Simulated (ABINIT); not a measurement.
# GaS (P6_3/mmc): G0W0 in ABINIT against the wavefunction cutoff in GW, part 2 of 2

Aim: move the wavefunction cutoff in GW of a G0W0 run on GaS (P6_3/mmc) over a wide range.

ABINIT 10.8.3; PBE and many-body steps on it, plane waves. Known limits of the many-body steps: not at the basis limit; exchange with frozen shells missing; no spin-orbit coupling; coarse k mesh.

So far. Step 2 (Screening, 3×3×1 mesh, 137 bands, screening to 106.1 eV): Local fields lower ε∞ by 13 %. On a Γ-centred mesh this coarse the value itself is usually too large, while a short band sum pulls it down. Step 5 (18 Ha): The gap on the mesh goes from 1.65 eV to 2.55 eV, a correction of +0.90 eV.

### 6. Screening, 3×3×1 mesh, 137 bands, screening to 106.1 eV

This step: RPA screening on PBE, plane waves, norm-conserving pseudopotentials.

Contents of run.abi:

```
acell 3*1.0 Angstrom
rprim 
  3.585000000019 -0.000000000004 0.000000000000
  -1.792500000006 3.104701072586 0.000000000000
  0.000000000000 0.000000000000 15.500000000000
ntypat 2
znucl 31 16
natom 8
typat 1 1 1 1 2 2 2 2
xred 
  0.333333333333 0.666666666667 0.170000000000
  0.666666666667 0.333333333333 0.670000000000
  0.333333333333 0.666666666667 0.330000000000
  0.666666666667 0.333333333333 0.830000000000
  0.333333333333 0.666666666667 0.600000000000
  0.666666666667 0.333333333333 0.100000000000
  0.333333333333 0.666666666667 0.900000000000
  0.666666666667 0.333333333333 0.400000000000
pp_dirpath "pseudos"
pseudos "Ga.upf, S.upf"
ecut 36
ngkpt 3 3 1
nshiftk 1
shiftk 0 0 0
kptopt 1
chksymbreak 0
istwfk *1
occopt 1
irdwfk 1
optdriver 3
nband 137
ecuteps 3.9
inclvkb 2
awtr 1
symchi 1
ecutwfn 27
indata_prefix "in"
outdata_prefix "out"
tmpdata_prefix "tmp"
```

The run is started by

```
$ OMP_NUM_THREADS=1 mpirun -n 8 abinit run.abi > log
```

The program printed:

```text
.Version 10.8.3 of ABINIT. v10.8.2 released Aug 2026.

 Symmetries : space group P6_3/m m c (#194); Bravais hP (primitive hexag.)
[... echo of the input left out ...]
== DATASET  1 ==================================================================
-   mpi_nproc: 8, omp_nthreads: 1 (-1 if OMP is not activated)

--- !DatasetInfo
iteration_state: {dtset: 1, }
dimensions: {natom: 8, nkpt: 3, mband: 137, nsppol: 1, nspinor: 1, nspden: 1, mpw: 7830, }
cutoff_energies: {ecut:  27.0, pawecutdg:  -1.0, }
[...]
--------------------------------------------------------------------------------
[... chi0 elements left out ...]
 For q-point:  0.000010 0.000020 0.000030
  dielectric constant =   9.6725
  dielectric constant without local fields =  11.0670

  Average fulfillment of the sum rule on Im[epsilon] for q-point    1 :     46.74  [%]
[... wings left out ...]
  q-point number  2        q = ( 0.333333, 0.000000, 0.000000) [r.l.u.]
--------------------------------------------------------------------------------
[... chi0 elements left out ...]
  Average fulfillment of the sum rule on Im[epsilon] for q-point    2 :     43.14  [%]

 [... 1 further q-points ...]
```

Elapsed: 29 s, on 8 MPI ranks of AMD EPYC 7R43, shared host; peak memory 2 GiB; 3.8 min of CPU time.

This step gave:

```
ε∞ with local fields, on this mesh, along the program's q direction : 9.672
the same without local fields                                       : 11.07
plasma frequency                                                    : 24.64 eV
plane waves in the screening matrix                                 : 393
```

### 7. 27 Ha

This step: G0W0 on PBE, plane waves, norm-conserving pseudopotentials.

run.abi, as its differences from that of step 6:

```diff
@@ -29,8 +29,15 @@
 irdwfk 1
-optdriver 3
+optdriver 4
 nband 137
+gwcalctyp 0
+ecutsigx 27
+symsigma 1
+nkptgw 1
+kptgw 
+  0.0000000000 0.0000000000 0.0000000000
+bdgw 
+  36 40
 ecuteps 3.9
-inclvkb 2
-awtr 1
-symchi 1
+irdscr 1
+ppmodel 1
 ecutwfn 27
```

The program printed:

```text
.Version 10.8.3 of ABINIT. v10.8.2 released Aug 2026.

 Symmetries : space group P6_3/m m c (#194); Bravais hP (primitive hexag.)
[... echo of the input left out ...]
== DATASET  1 ==================================================================
-   mpi_nproc: 8, omp_nthreads: 1 (-1 if OMP is not activated)

--- !DatasetInfo
iteration_state: {dtset: 1, }
dimensions: {natom: 8, nkpt: 3, mband: 137, nsppol: 1, nspinor: 1, nspden: 1, mpw: 7830, }
cutoff_energies: {ecut:  27.0, pawecutdg:  -1.0, }
[...]
38   3.710 -13.129 -15.440   1.948   0.782  -0.278 -13.412  -0.284   3.426
       39   5.361 -12.231  -7.850  -3.606   0.796  -0.257 -11.613   0.617   5.978
       40   6.061 -12.633  -8.048  -3.662   0.790  -0.265 -11.903   0.730   6.791

== END DATASET(S) ==============================================================
================================================================================

 -outvars: echo values of variables after computation  --------
           etotal      0.0000000000E+00
            nband         137
             nkpt           3
          spgroup         194
 [... the other variables as echoed above ...]

 Calculation completed.
```

Wall time 9.4 s (8 MPI ranks); peak memory 1.5 GiB; 72 s of CPU time.

Numbers from this step:

```
G0W0 gap on the points computed              : 2.552 eV
starting gap on the mesh                     : 1.651 eV
k of the valence top                         : 0, 0, 0
k of the conduction bottom                   : 0, 0, 0
least direct G0W0 gap on the computed points : 2.552 eV
```

Against the run before, the gap moves by −0.003 eV.

### 8. Screening, 3×3×1 mesh, 137 bands, screening to 106.1 eV

This step: RPA screening on PBE, plane waves, norm-conserving pseudopotentials.

run.abi, as its differences from that of step 7:

```diff
@@ -29,16 +29,8 @@
 irdwfk 1
-optdriver 4
+optdriver 3
 nband 137
-gwcalctyp 0
-ecutsigx 27
-symsigma 1
-nkptgw 1
-kptgw 
-  0.0000000000 0.0000000000 0.0000000000
-bdgw 
-  36 40
 ecuteps 3.9
-irdscr 1
-ppmodel 1
-ecutwfn 27
+inclvkb 2
+awtr 1
+symchi 1
 indata_prefix "in"
```

The program printed:

```text
.Version 10.8.3 of ABINIT. v10.8.2 released Aug 2026.

 Symmetries : space group P6_3/m m c (#194); Bravais hP (primitive hexag.)
[... echo of the input left out ...]
== DATASET  1 ==================================================================
-   mpi_nproc: 8, omp_nthreads: 1 (-1 if OMP is not activated)

--- !DatasetInfo
iteration_state: {dtset: 1, }
dimensions: {natom: 8, nkpt: 3, mband: 137, nsppol: 1, nspinor: 1, nspden: 1, mpw: 12039, }
cutoff_energies: {ecut:  36.0, pawecutdg:  -1.0, }
[...]
--------------------------------------------------------------------------------
[... chi0 elements left out ...]
 For q-point:  0.000010 0.000020 0.000030
  dielectric constant =   9.6682
  dielectric constant without local fields =  11.0619

  Average fulfillment of the sum rule on Im[epsilon] for q-point    1 :     46.74  [%]
[... wings left out ...]
  q-point number  2        q = ( 0.333333, 0.000000, 0.000000) [r.l.u.]
--------------------------------------------------------------------------------
[... chi0 elements left out ...]
  Average fulfillment of the sum rule on Im[epsilon] for q-point    2 :     43.15  [%]

 [... 1 further q-points ...]
```

Wall time 84 s (8 MPI ranks); peak memory 2.8 GiB; 11 min of CPU time.

This step gave:

| Quantity | Value |
| --- | --- |
| ε∞ with local fields, on this mesh, along the program's q direction | 9.668 |
| the same without local fields | 11.06 |
| plasma frequency | 24.65 eV |
| plane waves in the screening matrix | 393 |

### 9. 36 Ha

This step: G0W0 on PBE, plane waves, norm-conserving pseudopotentials.

run.abi, as its differences from that of step 8:

```diff
@@ -29,8 +29,15 @@
 irdwfk 1
-optdriver 3
+optdriver 4
 nband 137
+gwcalctyp 0
+ecutsigx 36
+symsigma 1
+nkptgw 1
+kptgw 
+  0.0000000000 0.0000000000 0.0000000000
+bdgw 
+  36 40
 ecuteps 3.9
-inclvkb 2
-awtr 1
-symchi 1
+irdscr 1
+ppmodel 1
 indata_prefix "in"
```

The program printed:

```text
.Version 10.8.3 of ABINIT. v10.8.2 released Aug 2026.

 Symmetries : space group P6_3/m m c (#194); Bravais hP (primitive hexag.)
[... echo of the input left out ...]
== DATASET  1 ==================================================================
-   mpi_nproc: 8, omp_nthreads: 1 (-1 if OMP is not activated)

--- !DatasetInfo
iteration_state: {dtset: 1, }
dimensions: {natom: 8, nkpt: 3, mband: 137, nsppol: 1, nspinor: 1, nspden: 1, mpw: 12039, }
cutoff_energies: {ecut:  36.0, pawecutdg:  -1.0, }
[...]
38   3.710 -13.127 -15.447   1.948   0.782  -0.278 -13.418  -0.291   3.419
       39   5.361 -12.227  -7.850  -3.605   0.796  -0.257 -11.613   0.614   5.975
       40   6.061 -12.630  -8.049  -3.662   0.790  -0.265 -11.904   0.727   6.788

== END DATASET(S) ==============================================================
================================================================================

 -outvars: echo values of variables after computation  --------
           etotal      0.0000000000E+00
            nband         137
             nkpt           3
          spgroup         194
 [... the other variables as echoed above ...]

 Calculation completed.
```

It took 17 s on 8 MPI ranks; peak memory 1.9 GiB; 2.2 min of CPU time.

Numbers from this step:

| Item | Value |
| --- | --- |
| G0W0 gap on the points computed | 2.556 eV |
| starting gap on the mesh | 1.651 eV |
| k of the valence top | 0, 0, 0 |
| k of the conduction bottom | 0, 0, 0 |
| least direct G0W0 gap on the computed points | 2.556 eV |

Against the run before, the gap moves by +0.004 eV.

### 10. Side by side

Times are wall times on 8 MPI ranks of AMD EPYC 7R43, shared host, good to a factor of about two. A run's time includes the screening step that it read.

```
    run   mesh  bands  screening cutoff (eV)  DFT gap (eV)  gap on the mesh (eV)  direct (eV)  ε∞ used     time
10.8 Ha  3×3×1    137                  106.1         1.651                 2.683        2.683     9.76     21 s
  18 Ha  3×3×1    137                  106.1         1.651                 2.555        2.555     9.74     31 s
  27 Ha  3×3×1    137                  106.1         1.651                 2.552        2.552     9.67     38 s
  36 Ha  3×3×1    137                  106.1         1.651                 2.556        2.556     9.67  1.7 min
```

### 11. What came out

* 10.8 Ha: 2.683 eV
* 18 Ha: 2.555 eV
* 27 Ha: 2.552 eV
* 36 Ha: 2.556 eV
* known limits: not at the basis limit; exchange with frozen shells missing; no spin-orbit coupling; coarse k mesh

The setting moved: wavefunction cutoff in GW. From 10.8 Ha to 36 Ha the gap moves by −0.13 eV, for 4.8 times the time. It holds to 0.03 eV from 18 Ha on. Bands and screening cutoff are coupled, so a series along one setting does not show full convergence. The exchange cutoff follows the wavefunction cutoff here. Bands and cutoff are finite, so the gap is not at the basis limit. The miss can reach some tenths of an eV and take either sign; the mesh is an error of its own. In the G0W0 runs levels were corrected at 1 k point alone, so a gap called «on the mesh» is the least over those, and an edge elsewhere would be missed. The 3×3×1 mesh is coarse for this cell, which bears on the long-range parts of exchange and screening. The norm-conserving file of at least one element keeps a d shell over frozen s and p shells of the same row. Exchange with those shells is missing from the self-energy, an error of 0.3 to 0.9 eV in cases checked, whose sign depends on which edge lies on those atoms. The many-body steps are scalar-relativistic: spin-orbit coupling is not in them.

[Paths, hosts, dates, memory and timing lines, banners, echoed tables and standing remarks are left out of the program output.]

[Logs are printed without paths, hosts, clocks, repeated set-up lines and the standing remarks that a program may print on its own settings, such as how far it seeks lower states.]

[Runs of the session that timed out or met a known fault of the program may be left out.]

[Hosts, paths, dates, database ids (printed as entryN), source tags and the programs' standing remarks are cut or masked in the printed files.]

[G0W0 gaps are taken among the corrected bands and points alone; a level outside them can change the order at an edge.]

[Where the unnamed code stands beside ABINIT at settings called matched, ABINIT's density can come from a denser mesh and the files from another edition; pairs whose starting gaps differed by over 0.03 eV were left out, so agreement reads better than it is.]
